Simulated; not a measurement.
# Ge_Zn in ZnO (P6_3mc), charge −1, part 2 of 2

How does the lattice of ZnO (P6_3mc) respond to Ge_Zn at charge −1, and which states lie at the filling edge? The model is a cell of 72 host atoms with 1 Zn taken out and 1 Ge put in.

Plane-wave PAW DFT, r2SCAN; relaxation and single points of a defect supercell at fixed charge in a uniform background.

So far. Step 2 (Relaxation, r2SCAN): Among the bonds that opened: O35–Ge38 1.97 to 2.79 Å.

**3. Levels and charges at this geometry**

Level of this step: plane-wave PAW DFT, r2SCAN; single point of a charged defect supercell on the structure relaxed with r2SCAN; PAW set soft_1.

The relaxed structure is kept and the sampling changed to a 2×2×2 shifted mesh. This run also reports how far each state near the gap is spread, and the spin density at the nuclei.

The sampling is now a 2×2×2 shifted mesh.

The input, qm1_M1.point/input.yaml:

```yaml
crystal:
  checkpoint: "../qm1_M1.relax.run"
  host: checkpoint
total_charge: -1
basis:
  ecutwfc: 500
  xc_grid: 2
hamiltonian:
  xc: r2scan
  pseudopotentials: { kind: paw, paw: { folder: soft_1 } }
kpoints:
  mp_grid: { grid: [2, 2, 2], shift: [0.5, 0.5, 0.5] }
magnetization:
  spin_polarized: true
  initial_magnetization: 1
  spin_locking: { lock_magnetization: hard }
scf:
  occupations: { method: fermi_dirac, width: 0.01 }
  max_iter: 100
output:
  forces: true
  eigenvalues: true
  charged_corrections:
    epsilon: [5.3, 5.3, 5.34]
    static_epsilon: [10.07, 10.07, 10.93]
    defect_position: [0.444444, 0.555556, 0.500209]
  eigenstates: { localisation: true }
  populations: true
  efg: {}
checkpoint:
  read: "../qm1_M1.relax.run"
  write: "../qm1_M1.point.run"
  compress: false
  write_wavefunctions: false
  write_every: 100000
```

Started as:

```
$ dft run input.yaml --threads 4 --pin off --max-ram 15073MiB --backend cpu --events-out ev --progress --plain --runs-dir out
```

Numbers of over 12 decimals in the logs are rounded to 6 here.

Output:

```text
[...]
crystal.checkpoint: the structure is that of <dir>, a `relax` run, at its step 12: its result, under r2scan at a charge of -1 e; 72 atoms read, 0 with a starting moment; crystal.structure_sha256 for this input is
[...]
Crystal: 72 atoms, lattice volume = 850.248 Å³
Basis set: ecut = 500 eV, 21561 PW (Γ), exchange–correlation on 144×144×160 points (8 copies of the dense FFT grid, shifted against one another)
Bands: 398, of which v1, the nominal top of the filled ones, is band 326 counted from 1 (325 counted from 0)
Symmetry: 1 space group operations
[...]
k-points: 4 of 8 (time reversal used)
[...]
Stability of the state it starts from, as read at its close in the collinear treatment: not read, because the mixer in use, unlike msr1, does not test its closes by its own steps (another_mixer); its run was given moments
Starting moments: Σ|m| = 1 μB on 72 of 72 sites; this step starts from the density that it was given
[...]
SCF iter  11: F=-141183.171299 eV  HF=-141183.171299 eV  |F-HF|=8.96e-9  |Δ(HF+E_count)|=   1.46e-9  Δρ=7.57e-7 (↑7.42e-7 ↓7.57e-7)  dr2=1.20e-8  dr2_τ=8.84e-11  dr2_m=4.27e-10  M=1.000 μB ∫|m|=1.042 μB  ethr=8.46e-12  ⟨swp⟩=3.1  Hψ=8544  notcnv=0
SCF 1 converged in 11 iterations: F = -141183.171299 eV  dr2 = 1.20e-8
[...]
this state was not tested for a lower state beside it, because the mixer in use, unlike msr1, does not test its closes by its own steps (another_mixer; see scf.mixing.algorithm and scf.lower_state_search)
SCF converged after 11 iterations
Magnetization: 1.0000 μB (326.0000 up, 325.0000 down)
Absolute magnetization: 1.0516 μB (∫|ρ↑−ρ↓|, with the PAW one-centre terms)
[...]
Per-site moments (μB) at R_I (Å): [(0.00208487, 0.806086), (0.00243559, 0.812761), (0.00882252, 0.812226), [... 69 left out ...]
Free energy (F): -141183.171299 eV
[...]
Internal energy: -141183.171299 eV  (E = F + TS)
E sigma→0 (E₀):  -141183.171299 eV
Fermi energy:    9.453031 (↑ 10.005754, ↓ 8.578497) eV
[...]
--- Forces (eV/Å), atoms counted from 1 ---
  atom   1  Zn     0.00416567     0.00268798    -0.02680179
  atom   2  Zn     0.01702670     0.00875727    -0.00863944
  [... 6 atoms left out ...]
  atom   9  Zn    -0.01897429     0.02721313    -0.02973776
  [... 1 atom left out ...]
  atom  11  O      0.05621683    -0.02271768     0.00866175
  [... 2 atoms left out ...]
  atom  14  Zn    -0.00061974     0.01020153     0.01913147
  [... 20 atoms left out ...]
  atom  35  O      0.01259432    -0.01859219     0.01711982
  [... 1 atom left out ...]
  atom  37  Zn     0.00744192    -0.02163241     0.04429297
  atom  38  Ge    -0.08923040     0.05565966     0.01773869
  [... 1 atom left out ...]
  atom  40  O      0.04256982    -0.01442299    -0.09265385
  atom  41  Zn    -0.01994610     0.00450400    -0.01594893
  [... 1 atom left out ...]
  atom  43  O      0.03797179    -0.03599730     0.02054122
  [... 2 atoms left out ...]
  atom  46  Zn    -0.00446649     0.00126341     0.01190867
  [... 26 atoms left out ...]
  max |Σ_I F_I| component: 2.60e-3 eV/Å
--- PAW observables at the nuclei: V_zz in 10²¹ V/m², potentials from the cell's mean, atoms counted from 1 ---
  [... 16 lines on atoms farther from the defect left out ...]
  atom   9  Zn V_zz =    +3.570646   η = 0.2456   by run symmetry: allowed
            electrostatic potential = -3945.606404 V   contact ρ = 169866.198086 e/Å³   contact ρ_s (e/Å³): all electrons +0.727013, valence +0.729468
  [... 2 lines on atoms farther from the defect left out ...]
  atom  11  O  V_zz =    +3.098840   η = 0.1519   by run symmetry: allowed
[...]
atom  14  Zn V_zz =    +2.771115   η = 0.7251   by run symmetry: allowed
[...]
atom  35  O  V_zz =    -7.759084   η = 0.0587   by run symmetry: allowed
[...]
atom  37  Zn V_zz =    +2.468696   η = 0.1888   by run symmetry: allowed
[...]
atom  38  Ge V_zz =   -11.477990   η = 0.0731   by run symmetry: allowed
[...]
atom  40  O  V_zz =    +2.294557   η = 0.2752   by run symmetry: allowed
[...]
atom  41  Zn V_zz =    +3.646608   η = 0.2538   by run symmetry: allowed
[...]
atom  43  O  V_zz =    +3.106317   η = 0.1451   by run symmetry: allowed
[...]
atom  46  Zn V_zz =    +2.752031   η = 0.7017   by run symmetry: allowed
[...]
F Makov-Payne    = n/a  (the rows are of the electrons' constant alone; dft place-levels tells what screens the charge)
[...]
--- Band table (eV; the first three rows and the last of 8) ---
[...]
[... further k-points left out ...]
--- Löwdin populations: 72 sites ---
  site symbol       q [e]    m [muB]
     0     Zn     10.5396     0.0184
     1     Zn     10.5440     0.0218
  [... 6 atoms left out ...]
     8     Zn     10.5402     0.0142
  [... 1 atom left out ...]
    10      O      7.0738     0.0155
  [... 2 atoms left out ...]
    13     Zn     10.5309     0.0075
  [... 20 atoms left out ...]
    34      O      7.2711     0.0263
  [... 1 atom left out ...]
    36     Zn     10.5362     0.0107
    37     Ge     13.4103     0.0512
  [... 1 atom left out ...]
    39      O      7.0937     0.0169
    40     Zn     10.5398     0.0141
  [... 1 atom left out ...]
    42      O      7.0736     0.0155
  [... 2 atoms left out ...]
    45     Zn     10.5309     0.0075
  [... 26 atoms left out ...]
  spilling = 0.009115 (of n_electrons = 651.000000)
```

It took 8.3 min on 4 threads of Arm Neoverse V1, shared host; peak memory 8.3 GiB; 31 min of CPU time.

Under r2SCAN at a 2×2×2 shifted mesh the largest force component on this structure is 0.09 eV/Å.

States next to the filling edge at the first k-point, on the run's own zero (eigenstates.tsv). The participation number counts the atoms that a state is spread over, of 72; bands count from 0.

```
spin  band  energy (eV)  occupation  participation  largest share on  share
down   319        6.589        1.00           51.3               O59   0.04
down   320        6.638        1.00           46.6               O27   0.06
down   321        6.705        1.00           26.3               O35   0.14
down   322        6.783        1.00           51.3               O35   0.05
down   323        6.882        1.00           15.3               O35   0.19
down   324        7.905        1.00            6.1               O35   0.29
down   325        9.703        0.00           69.0              Ge38   0.02
down   326       10.465        0.00           57.4              Zn34   0.03
down   327       10.525        0.00           63.3              Zn29   0.03
down   328       10.895        0.00           57.6                O4   0.03
down   329       11.305        0.00           39.4              Ge38   0.09
  up   320        6.620        1.00           46.0               O27   0.06
  up   321        6.686        1.00           27.1               O35   0.13
  up   322        6.765        1.00           52.1               O35   0.05
  up   323        6.863        1.00           15.5               O35   0.18
  up   324        7.827        1.00            6.1               O35   0.29
  up   325        9.655        1.00           69.0              Ge38   0.02
  up   326       10.424        0.00           57.3              Zn34   0.03
  up   327       10.486        0.00           63.1              Zn29   0.03
  up   328       10.850        0.00           57.6                O4   0.03
  up   329       11.267        0.00           39.6              Ge38   0.09
  up   330       11.425        0.00           60.6               O63   0.03
```

Löwdin populations of the atoms near the centre, and their excess over far atoms of the same element, which can also hold differences between inequivalent host sites (the log counts sites from 0):

| atom | distance from the centre (Å) | electrons | excess |
| --- | --- | --- | --- |
| Ge38 | 0.21 | 13.410 | - |
| O43 | 1.79 | 7.074 | -0.250 |
| O11 | 1.80 | 7.074 | -0.250 |
| O40 | 1.97 | 7.094 | -0.230 |
| O35 | 2.96 | 7.271 | -0.053 |
| Zn37 | 3.14 | 10.536 | -0.003 |
| Zn46 | 3.18 | 10.531 | -0.008 |
| Zn41 | 3.18 | 10.540 | 0.001 |

The atoms' spheres hold 0.44 of the 1 μB, none over 0.03 μB.

Isotropic hyperfine couplings from the contact spin densities (Fermi contact term with core polarisation, no dipolar part), the largest:

```
atom  isotope  distance from the centre (Å)  contact spin density (e/Å³)  A (MHz)
Ge38     73Ge                          0.21                         2.38    -55.1
 O55      17O                          6.75                        0.584    -52.4
  O4      17O                          4.54                        0.541    -48.6
 O71      17O                          5.88                        0.538    -48.3
 O68      17O                          4.53                        0.537    -48.3
  O7      17O                          5.88                        0.535    -48.0
 O24      17O                          5.92                        0.531    -47.7
 O20      17O                          6.45                        0.518    -46.5
 O51      17O                          4.97                        0.509    -45.7
 O23      17O                          5.97                        0.495    -44.5
```

From the caveats of place-levels on the r2SCAN run of this state at a 2×2×2 shifted mesh, each cut to its opening words:

- charge −1 (1 μB): it parts from the run at its places by a charge that spreads by about 3.3 Å along one vector (1.5 Å or more is wide), by its potential at epsilon [5.3, 5.3, [...]
- charge −1 (1 μB): a band-filling correction moves a carrier to the host's band edge, which changes its energy by -1.274 eV
- charge −1 (1 μB): the far atoms show a dipole or second moment of the defect's charge, for which the correction takes or leaves out 0.059 eV: further moments aren't read, and [...]
- charge −1 (1 μB): its displacements don't fall off away from the defect: farther atoms stand 0.043 Å off the host's places
- charge −1 (1 μB): its moments are held at its close (magnetization.spin_locking), by a field of 0.203 eV a Bohr magneton, and its energy and levels are of the state that this [...]
- charge −1 (1 μB): flagged: stability check not made

**4. Outcome**

* charge: −1
* total moment: 1.00 μB, locked in the input
* energy gained in the first finished relaxation of this state as set up: 1.57 eV, from the randomly displaced start
* largest displacement from the ideal sites: 0.99 Å
* neighbours of Ge38: O 1.92, O 1.92, O 1.95, O 2.79, Zn 2.99, Zn 3.14, Zn 3.15 Å
* move of Ge38 off its site: 0.21 Å
* states at the filling edge: highest filled above lowest empty

At charge −1 the cell relaxes by 1.57 eV from its start (a figure that depends in part on that start) in its first finished relaxation; after the last one (r2SCAN) atoms stand up to 0.99 Å from the ideal sites. place-levels (r2SCAN) holds charge −1 at 1 μB, and puts (0/−1) at 1.39 eV (with band filling) (no change of the lowest state) above the valence top, with a gap of 1.23 eV. The energy fell by 1.574 eV from the randomly displaced start; against the sites as typed, O35 ends farthest off, by 0.99 Å, once the mean shift is taken out. Against a neutral run at the same places, place-levels reads the difference in charge as wide (3.30 Å where it is widest against the cell, wide from 1.46 Å); the carrier so read can be that of either run. Under r2SCAN at a 2×2×2 shifted mesh, the highest filled level lies above the lowest empty one, over k-points or spin channels, under a smearing of 0.01 eV. Under r2SCAN at a 2×2×2 shifted mesh, the place-levels run that reads this state adds a band-filling term of -1.27 eV, which it does where it finds carriers beyond a band edge of the host. Under r2SCAN the spin or a carrier reads as spread out; as far as it is, those hyperfine couplings shrink as the cell grows and aren't those of a centre alone. Keep in mind: r2SCAN makes the gap too small and tends to spread out bound carriers.

[Logs are printed without paths, hosts, clocks, repeated set-up lines and the standing remarks that a program may print on its own settings, such as how far it seeks lower states.]

[Hosts, paths, dates, database ids (printed as entryN), source tags and the programs' standing remarks are cut or masked in the printed files.]

[A defect's name tells the site on which it was built; relaxed atoms can leave that site.]

[For some hosts the program warned that the k-mesh of the response run may be too coarse for force constants and the static dielectric constant; such warnings are not shown here.]
